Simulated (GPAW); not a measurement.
# Fe2As: a ladder in all numerical settings together

Wanted: the cheapest choice of all numerical settings together that holds the magnetic results of Fe2As.

Program: GPAW 26.7.0. Level of theory: PBE; plane waves with GPAW's PAW setups, scalar-relativistic. Results are calculated unless marked as measured.

The database entry behind the starting cell is an old determination (1935), so it need not match the best structure at ambient conditions.

**1. The starting structure**

Symmetry: P4/nmm, No. 129, tetragonal system. Conventional cell: a = 3.627 Å, b = 3.627 Å, c = 5.973 Å, α = 90.00°, β = 90.00°, γ = 90.00°. Nearest to Fe lie 4 As at 2.41 Å and 8 Fe at 2.56 to 2.68 Å. Nearest to Fe lie 5 As at 2.42 to 2.59 Å and 4 Fe at 2.68 Å. Nearest to As lie 9 Fe at 2.41 to 2.59 Å. Farther neighbours are not listed.

Structure file:

```cif
data_structure
_symmetry_space_group_name_H-M 'P4/nmm:1'
_symmetry_Int_Tables_number 129
_cell_length_a 3.6270
_cell_length_b 3.6270
_cell_length_c 5.9730
_cell_angle_alpha 90.000
_cell_angle_beta 90.000
_cell_angle_gamma 90.000
_cell_volume 78.58
loop_
_atom_site_label
_atom_site_type_symbol
_atom_site_symmetry_multiplicity
_atom_site_Wyckoff_symbol
_atom_site_fract_x
_atom_site_fract_y
_atom_site_fract_z
_atom_site_occupancy
Fe1 Fe 2 a 0.00000 0.00000 0.00000 1
Fe2 Fe 2 c 0.00000 0.50000 0.33000 1
As1 As 2 c 0.00000 0.50000 0.73500 1
```

**2. Rung 1 (280 eV, mesh 4×4×2), start ferro ++++**

Several settings change at once from rung to rung, from a quick look to a careful run; the headings and inputs name them.

order1.py reads:

```python
import json
import numpy as np
from ase import Atoms
from ase.parallel import paropen, parprint
from gpaw import GPAW

atoms = Atoms(['Fe', 'Fe', 'Fe', 'Fe', 'As', 'As'],
    cell=[[3.627, 0.0, 0.0],
         [0.0, 3.627, 0.0],
         [0.0, 0.0, 5.973]],
    scaled_positions=[[0.0, 0.0, 0.0],
         [0.5, 0.5, 0.0],
         [0.0, 0.5, 0.33],
         [0.5, 0.0, 0.67],
         [0.0, 0.5, 0.735],
         [0.5, 0.0, 0.265]],
    pbc=True,
    magmoms=[2.8, 2.8, 2.8, 2.8, 0.0, 0.0])
atoms.calc = GPAW(mode={'name': 'pw', 'ecut': 280},
    xc='PBE',
    kpts={'size': (4, 4, 2), 'gamma': True},
    occupations={'name': 'fermi-dirac', 'width': 0.2},
    convergence={'density': 1e-05, 'energy': 1e-05},
    maxiter=200,
    symmetry={'tolerance': 1e-4},
    txt='order1.txt')
e = atoms.get_potential_energy(force_consistent=True)
res = {'free_energy': e, 'energy_sigma0': atoms.get_potential_energy(), 'fermi_energy': atoms.calc.get_fermi_level()}
res['moments'] = atoms.get_magnetic_moments().tolist()
res['total'] = atoms.get_magnetic_moment()
parprint('site moments (muB):', np.round(res['moments'], 3))
parprint(f"total moment: {res['total']:.3f} muB")
parprint(f'free energy: {e:.6f} eV')
atoms.calc.write('order1.gpw')
with paropen('results.json', 'w') as f:
    json.dump(res, f)
```

On the command line:

```
> OMP_NUM_THREADS=1 mpirun -n 2 gpaw python order1.py > order1.log
```

Numbers of over 12 decimals in the logs are rounded to 6 here.

The log of the run:

```text
site moments (muB): [ 1.184  1.184  2.216  2.216 -0.051 -0.051]
total moment: 6.717 muB
free energy: -45.086099 eV

--- order1.txt ---
Input parameters:
  mode=PW(ecut=280),
  convergence={'density': 1e-05, 'energy': 1e-05},
  kpts=MonkhorstPack(size=(4, 4, 2), gamma=True),
  maxiter=200,
  occupations=Occupations(name='fermi-dirac', width=0.2),
  symmetry=Symmetry(tolerance=0.0001),
  xc=XC(name='PBE')

Diagonalizing LCAO Hamiltonian
Converting LCAO to pw mode
   .--------.
  /|        |
 * |        |
 |As        |
 | | Fe     |
 | |        |
 |Fe        |
 | .-As-----.
 |/   Fe   /
 Fe-------*

Atoms  # Å, Bohr magnetons
|   | symbol |        x |        y |        z |    initial magnetic moments |
|---|--------|----------|----------|----------|-----------------------------|
| 0 |     Fe | 0.000000 | 0.000000 | 0.000000 | ( 0.0000,  0.0000,  2.8000) |
| 1 |     Fe | 1.813500 | 1.813500 | 0.000000 | ( 0.0000,  0.0000,  2.8000) |
| 2 |     Fe | 0.000000 | 1.813500 | 1.971090 | ( 0.0000,  0.0000,  2.8000) |
| 3 |     Fe | 1.813500 | 0.000000 | 4.001910 | ( 0.0000,  0.0000,  2.8000) |
| 4 |     As | 0.000000 | 1.813500 | 4.390155 | ( 0.0000,  0.0000,  0.0000) |
| 5 |     As | 1.813500 | 0.000000 | 1.582845 | ( 0.0000,  0.0000,  0.0000) |

Unit cell  # Å
| periodic |        x |        y |        z |  lengths |    angles |
|----------|----------|----------|----------|----------|-----------|
|      yes | 3.627000 | 0.000000 | 0.000000 | 3.627000 | 90.000000 |
|      yes | 0.000000 | 3.627000 | 0.000000 | 3.627000 | 90.000000 |
|      yes | 0.000000 | 0.000000 | 5.973000 | 5.973000 | 90.000000 |

Number of symmetries: 8

BZ-sampling:
  Number of BZ points: 32
  Number of IBZ points: 12

  Monkhorst-Pack size: [4, 4, 2]
  Monkhorst-Pack shift: [0.125, 0.125, 0.25]

Plane wave coefficients: 844
Cutoff: 280.0 eV

Spin-components: 2 (collinear spins)
Bands:           36
Projectors:      34
Spin-degeneracy: 1
Datatype:        complex128

Parallelization:
  kpt:    2
  domain: 1
  band:   1

Density:
  Valence electrons: 42.0
  Components: 2
  Grid points: [14 14 24]
  Charge: 0.0  # |e|

Potential:
  Grid points: [14 14 24]

[... setups left out ...]
Reference energy: -261483.765600  # eV

eigensolver:
  PPCG
  Converge bands: occupied
  niter=2

density mixing:
  MSR1-Mixer
  Pratt-step length: 0.05
  Maximum mixing coefficient: 0.75
  Old densities: 10
  SVD Regularization: 0.005
  Good broyden scale: 1.0
  Trust region scale: 1.0
  Backstep threshold: 4.0
  History deletion threshold: 6.0
  Fourier metric: weight=20.0, sigma=0.015

occupation numbers:
  Fermi-Dirac:
    width: 0.2000  # eV

poisson solver:
  ecut: 2240.0  # eV

xc functional:
  name: PBE with 2 nearest neighbor stencil

convergence criteria:
- Maximum integral of absolute [dens]ity change: 1e-05 electrons / valence electron
- Maximum [total energy] change in last 3 cyles: 1e-05 eV / valence electron
- Maximum integral of absolute [eigenst]ate change: 4e-08 eV^2 / valence electron
maximum number of iterations: 200

SCF iterations
|iter     |      energy | eigst |  dens |  magmom |
|---------|-------------|-------|-------|---------|
|iter:   1|       0s |  -45.097178 | +0.31 |       | +11.2167|
|iter:   2|       1s |  -44.641711 | -1.56 | -0.80 | +11.0669|
|iter:   3|       2s |  -44.417332 | -2.42 | -0.86 | +10.9269|
|iter:   4|       2s |  -44.266567 | -2.12 | -0.96 | +10.5699|
|iter:   5|       3s |  -44.339903 | -2.37 | -1.07 |  +9.9621|
|iter:   6|       4s |  -44.456651 | -2.74 | -1.23 |  +9.2662|
|iter:   7|       4s |  -44.558673 | -3.00 | -1.40 |  +8.3791|
|iter:   8|       5s |  -44.607136 | -3.01 | -1.67 |  +7.4680|
|iter:   9|       6s |  -44.626113 | -3.29 | -1.77 |  +7.0129|
|iter:  10|       6s |  -44.643147 | -3.14 | -1.83 |  +6.6696|
|iter:  11|       7s |  -44.644170 | -3.71 | -2.05 |  +6.6760|
|iter:  12|       7s |  -44.645419 | -4.68 | -2.46 |  +6.6936|
|iter:  13|       8s |  -44.645112 | -4.38 | -2.43 |  +6.7273|
|iter:  14|       9s |  -44.645420c| -5.60 | -2.98 |  +6.7191|
|iter:  15|       9s |  -44.645378c| -6.11 | -3.04 |  +6.7193|
|iter:  16|      10s |  -44.645496c| -6.04 | -3.31 |  +6.7169|
|iter:  17|      11s |  -44.645538c| -7.09 | -3.92 |  +6.7169|
|iter:  18|      11s |  -44.645546c| -7.56c| -4.23 |  +6.7166|
|iter:  19|      12s |  -44.645557c| -7.65c| -4.48 |  +6.7169|
|iter:  20|      12s |  -44.645559c| -8.20c| -4.95 |  +6.7171|
|iter:  21|      13s |  -44.645559c| -8.88c| -5.50c|  +6.7172|

Converged in 21 steps
Energy contributions relative to reference atoms: (reference = -261483.765600)

Energy contributions:
  Kinetic:          65.620481
  Coulomb:         -55.429365
  Zero:              1.886220
  External:          0.000000
  Xc:              -56.282353
  Entropy:          -0.881081
  Spinorbit:         0.000000
  ----------------------------
  Free energy:     -45.086099
  Extrapolated:    -44.645559

dipole moment: (-29.546570, -29.546570, -29.077101)  # |e|*Ang

Total magnetic moment: (0.000000, 0.000000, 6.717175)

Local magnetic moments
|        x |        y |         z |
|----------|----------|-----------|
| 0.000000 | 0.000000 |  1.183591 |  # Fe   0
| 0.000000 | 0.000000 |  1.183591 |  # Fe   1
| 0.000000 | 0.000000 |  2.215726 |  # Fe   2
| 0.000000 | 0.000000 |  2.215726 |  # Fe   3
| 0.000000 | 0.000000 | -0.050869 |  # As   4
| 0.000000 | 0.000000 | -0.050869 |  # As   5

Fermi level: 10.442
Eigenvalues  # (at kpt = [0.000, 0.000, 0.000])
| band index |      eig [eV] | occ [0-1] |      eig [eV] | occ [0-1] |
|------------|---------------|-----------|---------------|-----------|
|          0 |        -3.505 |     1.000 |        -3.524 |     1.000 |
|        ... |               |           |               |           |
|         13 |         7.715 |     1.000 |         9.475 |     0.992 |
|         14 |         7.715 |     1.000 |         9.521 |     0.990 |
|         15 |         8.161 |     1.000 |        10.098 |     0.848 |
|         16 |         8.242 |     1.000 |        10.356 |     0.605 |
|         17 |         8.840 |     1.000 |        10.571 |     0.344 |
|         18 |         9.153 |     0.998 |        10.816 |     0.133 |
|         19 |         9.153 |     0.998 |        10.816 |     0.133 |
|         20 |         9.646 |     0.982 |        11.114 |     0.034 |
|         21 |         9.674 |     0.979 |        11.245 |     0.018 |
|         22 |         9.674 |     0.979 |        11.245 |     0.018 |
|         23 |         9.855 |     0.950 |        11.370 |     0.010 |
|         24 |        10.851 |     0.114 |        11.885 |     0.001 |
|         25 |        11.769 |     0.001 |        12.818 |     0.000 |
|         26 |        12.552 |     0.000 |        12.967 |     0.000 |
|         27 |        12.552 |     0.000 |        13.035 |     0.000 |
|        ... |               |           |               |           |
|         35 |        19.677 |     0.000 |        20.233 |     0.000 |

No gap
No difference between direct/indirect transitions
```

It took 16 s on 2 MPI ranks of Arm Neoverse V2, shared host; peak memory 0.34 GiB; 31 s of CPU time.

Spin moment in the augmentation sphere by atom:

| atom | spin moment in the augmentation sphere (μB) |
| --- | --- |
| Fe1 | 1.18 |
| Fe2 | 1.18 |
| Fe3 | 2.22 |
| Fe4 | 2.22 |
| As5 | -0.05 |
| As6 | -0.05 |

This step gave:

```
magnetization : 6.717 μB
final state   : ferromagnetic
```

After 21 cycles the largest moment stands at 2.22 μB.

**3. Rung 1 (280 eV, mesh 4×4×2), start antiferro ++--**

The second start gives the energy difference between the two end states, the quantity that is followed up the ladder.

order2.py is the script of step 2 with these lines changed:

```diff
@@ -17,3 +17,3 @@
     pbc=True,
-    magmoms=[2.8, 2.8, 2.8, 2.8, 0.0, 0.0])
+    magmoms=[2.8, 2.8, -2.8, -2.8, 0.0, 0.0])
 atoms.calc = GPAW(mode={'name': 'pw', 'ecut': 280},
@@ -25,3 +25,3 @@
     symmetry={'tolerance': 1e-4},
-    txt='order1.txt')
+    txt='order2.txt')
 e = atoms.get_potential_energy(force_consistent=True)
@@ -33,3 +33,3 @@
 parprint(f'free energy: {e:.6f} eV')
-atoms.calc.write('order1.gpw')
+atoms.calc.write('order2.gpw')
 with paropen('results.json', 'w') as f:
```

On the command line:

```
> OMP_NUM_THREADS=1 mpirun -n 2 gpaw python order2.py > order2.log
```

The log of the run:

```text
gpaw.KohnShamConvergenceError

--- order2.txt ---
Input parameters:
  mode=PW(ecut=280),
  convergence={'density': 1e-05, 'energy': 1e-05},
  kpts=MonkhorstPack(size=(4, 4, 2), gamma=True),
  maxiter=200,
  occupations=Occupations(name='fermi-dirac', width=0.2),
  symmetry=Symmetry(tolerance=0.0001),
  xc=XC(name='PBE')

Diagonalizing LCAO Hamiltonian
Converting LCAO to pw mode
   .--------.
  /|        |
 * |        |
 |As        |
 | | Fe     |
 | |        |
 |Fe        |
 | .-As-----.
 |/   Fe   /
 Fe-------*

Atoms  # Å, Bohr magnetons
|   | symbol |        x |        y |        z |    initial magnetic moments |
|---|--------|----------|----------|----------|-----------------------------|
| 0 |     Fe | 0.000000 | 0.000000 | 0.000000 | ( 0.0000,  0.0000,  2.8000) |
| 1 |     Fe | 1.813500 | 1.813500 | 0.000000 | ( 0.0000,  0.0000,  2.8000) |
| 2 |     Fe | 0.000000 | 1.813500 | 1.971090 | ( 0.0000,  0.0000, -2.8000) |
| 3 |     Fe | 1.813500 | 0.000000 | 4.001910 | ( 0.0000,  0.0000, -2.8000) |
| 4 |     As | 0.000000 | 1.813500 | 4.390155 | ( 0.0000,  0.0000,  0.0000) |
| 5 |     As | 1.813500 | 0.000000 | 1.582845 | ( 0.0000,  0.0000,  0.0000) |

Number of symmetries: 8

BZ-sampling:
  Number of BZ points: 32
  Number of IBZ points: 12

  Monkhorst-Pack size: [4, 4, 2]
  Monkhorst-Pack shift: [0.125, 0.125, 0.25]

Plane wave coefficients: 844
Cutoff: 280.0 eV

Spin-components: 2 (collinear spins)
Bands:           30
Projectors:      34
Spin-degeneracy: 1
Datatype:        complex128

Parallelization:
  kpt:    2
  domain: 1
  band:   1

Density:
  Valence electrons: 42.0
  Components: 2
  Grid points: [14 14 24]
  Charge: 0.0  # |e|

Potential:
  Grid points: [14 14 24]

[... setups left out ...]
Reference energy: -261483.765600  # eV

convergence criteria:
- Maximum integral of absolute [dens]ity change: 1e-05 electrons / valence electron
- Maximum [total energy] change in last 3 cyles: 1e-05 eV / valence electron
- Maximum integral of absolute [eigenst]ate change: 4e-08 eV^2 / valence electron
maximum number of iterations: 200

SCF iterations
|iter     |      energy | eigst |  dens |  magmom |
|---------|-------------|-------|-------|---------|
|iter:   1|       0s |  -44.742433 | +0.32 |       |  +0.0000|
|iter:   2|       0s |  -44.274711 | -1.19 | -0.82 |  -0.1138|
|iter:   3|       1s |  -44.086293 | -2.09 | -0.91 |  -0.1289|
|iter:   4|       2s |  -43.972241 | -1.75 | -1.02 |  -0.2549|
|iter:   5|       2s |  -44.053292 | -2.13 | -1.13 |  -0.4913|
|iter:   6|       3s |  -44.196859 | -2.31 | -1.27 |  -0.8449|
[...]
[... 180 iterations left out ...]
|iter: 191|     102s |  -44.493963c| -6.02 | -3.56 |  -3.9360|
|iter: 192|     102s |  -44.494053c| -5.94 | -4.11 |  -3.9236|
|iter: 193|     103s |  -44.494281c| -5.44 | -4.34 |  -3.8997|
[...]
|iter: 196|     105s |  -44.493975 | -5.97 | -3.70 |  -3.9321|
|iter: 197|     105s |  -44.493275 | -4.98 | -4.39 |  -3.9700|
|iter: 198|     106s |  -44.493490 | -5.89 | -3.23 |  -3.9802|
|iter: 199|     106s |  -44.493484c| -7.54c| -4.18 |  -3.9809|
|iter: 200|     107s |  -44.492743 | -4.26 | -4.11 |  -4.0719|
```

Run time: 2 min. Hardware: 2 MPI ranks; peak memory 0.34 GiB.

The run stopped without converging, so none of its numbers is a property of the system.

A smaller mixing step or another start is the usual next try.

**4. Rung 2 (380 eV, mesh 6×6×6), start ferro ++++**

order1.py is the script of step 2 with these lines changed:

```diff
@@ -18,6 +18,6 @@
     magmoms=[2.8, 2.8, 2.8, 2.8, 0.0, 0.0])
-atoms.calc = GPAW(mode={'name': 'pw', 'ecut': 280},
+atoms.calc = GPAW(mode={'name': 'pw', 'ecut': 380},
     xc='PBE',
-    kpts={'size': (4, 4, 2), 'gamma': True},
-    occupations={'name': 'fermi-dirac', 'width': 0.2},
+    kpts={'size': (6, 6, 6), 'gamma': True},
+    occupations={'name': 'fermi-dirac', 'width': 0.15},
     convergence={'density': 1e-05, 'energy': 1e-05},
```

On the command line:

```
> OMP_NUM_THREADS=1 mpirun -n 2 gpaw python order1.py > order1.log
```

The log of the run:

```text
site moments (muB): [ 1.138  1.138  2.297  2.297 -0.05  -0.05 ]
total moment: 6.777 muB
free energy: -45.322918 eV

--- order1.txt ---
Input parameters:
  mode=PW(ecut=380),
  convergence={'density': 1e-05, 'energy': 1e-05},
  kpts=MonkhorstPack(size=(6, 6, 6), gamma=True),
  maxiter=200,
  occupations=Occupations(name='fermi-dirac', width=0.15),
  symmetry=Symmetry(tolerance=0.0001),
  xc=XC(name='PBE')

[...]
|         16 |         8.159 |     1.000 |        10.368 |     0.593 |
[...]
|         25 |        11.716 |     0.000 |        12.824 |     0.000 |
|         26 |        12.548 |     0.000 |        12.975 |     0.000 |
|         27 |        12.548 |     0.000 |        13.012 |     0.000 |
|        ... |               |           |               |           |
|         35 |        19.665 |     0.000 |        20.229 |     0.000 |

No gap
No difference between direct/indirect transitions

[key lines of the parts left out:]
Free energy:     -45.322918
Converged in 21 steps
dipole moment: (-29.546544, -29.546544, -29.076845)  # |e|*Ang
Fermi level: 10.424
```

Wall time 72 s (2 MPI ranks); peak memory 0.42 GiB.

Numbers from this step:

| Property | Result |
| --- | --- |
| magnetization | 6.777 μB |
| final state | ferromagnetic |
| largest moment | 2.297 μB |

The largest moment moves by +0.08 μB from rung 1, at 4.6 times its CPU time.

**5. Rung 2 (380 eV, mesh 6×6×6), start antiferro ++--**

order2.py is the script of step 3 with these lines changed:

```diff
@@ -18,6 +18,6 @@
     magmoms=[2.8, 2.8, -2.8, -2.8, 0.0, 0.0])
-atoms.calc = GPAW(mode={'name': 'pw', 'ecut': 280},
+atoms.calc = GPAW(mode={'name': 'pw', 'ecut': 380},
     xc='PBE',
-    kpts={'size': (4, 4, 2), 'gamma': True},
-    occupations={'name': 'fermi-dirac', 'width': 0.2},
+    kpts={'size': (6, 6, 6), 'gamma': True},
+    occupations={'name': 'fermi-dirac', 'width': 0.15},
     convergence={'density': 1e-05, 'energy': 1e-05},
```

On the command line:

```
> OMP_NUM_THREADS=1 mpirun -n 2 gpaw python order2.py > order2.log
```

The log of the run:

```text
site moments (muB): [ 0.569  0.569 -2.433 -2.433 -0.007 -0.007]
total moment: -3.773 muB
free energy: -45.196593 eV

--- order2.txt ---
Input parameters:
  mode=PW(ecut=380),
  convergence={'density': 1e-05, 'energy': 1e-05},
  kpts=MonkhorstPack(size=(6, 6, 6), gamma=True),
  maxiter=200,
  occupations=Occupations(name='fermi-dirac', width=0.15),
  symmetry=Symmetry(tolerance=0.0001),
  xc=XC(name='PBE')

[...]
|         15 |         9.951 |     0.951 |         8.034 |     1.000 |
|         16 |        10.136 |     0.850 |         8.225 |     1.000 |
[...]
|         26 |        12.709 |     0.000 |        12.565 |     0.000 |
|         27 |        12.847 |     0.000 |        12.937 |     0.000 |
|         28 |        12.930 |     0.000 |        12.937 |     0.000 |
|         29 |        15.038 |     0.000 |        15.105 |     0.000 |

No gap
No difference between direct/indirect transitions

[key lines of the parts left out:]
Free energy:     -45.196593
Converged in 27 steps
dipole moment: (-29.553512, -29.553512, -29.089386)  # |e|*Ang
Fermi level: 10.396
```

Wall time 75 s (2 MPI ranks); peak memory 0.42 GiB; 2.5 min of CPU time.

This step gave:

| Quantity | Value |
| --- | --- |
| magnetization | -3.773 μB |
| final state | ferrimagnetic |
| largest moment | 2.433 μB |

This start lies +31.6 meV a seeded atom from the first; its largest moment is 2.43 μB.

**6. Rung 3 (500 eV, mesh 6×6×6), start ferro ++++**

order1.py is the script of step 4 with these lines changed:

```diff
@@ -18,6 +18,6 @@
     magmoms=[2.8, 2.8, 2.8, 2.8, 0.0, 0.0])
-atoms.calc = GPAW(mode={'name': 'pw', 'ecut': 380},
+atoms.calc = GPAW(mode={'name': 'pw', 'ecut': 500},
     xc='PBE',
     kpts={'size': (6, 6, 6), 'gamma': True},
-    occupations={'name': 'fermi-dirac', 'width': 0.15},
+    occupations={'name': 'fermi-dirac', 'width': 0.1},
     convergence={'density': 1e-05, 'energy': 1e-05},
```

On the command line:

```
> OMP_NUM_THREADS=1 mpirun -n 2 gpaw python order1.py > order1.log
```

The log of the run:

```text
site moments (muB): [ 1.093  1.093  2.323  2.323 -0.05  -0.05 ]
total moment: 6.725 muB
free energy: -45.767416 eV

--- order1.txt ---
Input parameters:
  mode=PW(ecut=500),
  convergence={'density': 1e-05, 'energy': 1e-05},
  kpts=MonkhorstPack(size=(6, 6, 6), gamma=True),
  maxiter=200,
  occupations=Occupations(name='fermi-dirac', width=0.1),
  symmetry=Symmetry(tolerance=0.0001),
  xc=XC(name='PBE')

[...]
|         16 |         8.124 |     1.000 |        10.360 |     0.640 |
[...]
|         25 |        11.689 |     0.000 |        12.826 |     0.000 |
|         26 |        12.553 |     0.000 |        12.972 |     0.000 |
|         27 |        12.553 |     0.000 |        12.996 |     0.000 |
|        ... |               |           |               |           |
|         35 |        19.666 |     0.000 |        20.230 |     0.000 |

No gap
No difference between direct/indirect transitions

[key lines of the parts left out:]
Free energy:     -45.767416
Converged in 21 steps
dipole moment: (-29.527152, -29.527152, -29.043814)  # |e|*Ang
Fermi level: 10.417
```

The job ended after 72 s (2 MPI ranks; peak memory 0.49 GiB; 2.4 min of CPU time).

Read from the output:

```yaml
magnetization: 6.725 μB
final_state: ferromagnetic
largest_moment: 2.323 μB
```

The largest moment moves by +0.03 μB from rung 2, at 1.0 times its CPU time.

(Continued in part 2 of 2.)

[Logs and program files are shortened in this print: banners, set-up blocks, solver, clock and traceback lines can be left out without a mark of their own.]

[Logs are printed without paths, hosts, clocks, repeated set-up lines and the standing remarks that a program may print on its own settings, such as how far it seeks lower states.]

[Hosts, paths, dates, database ids (printed as entryN), source tags and the programs' standing remarks are cut or masked in the printed files.]

[Where a cell is said to come from a database of computed structures, the database is the Materials Project.]
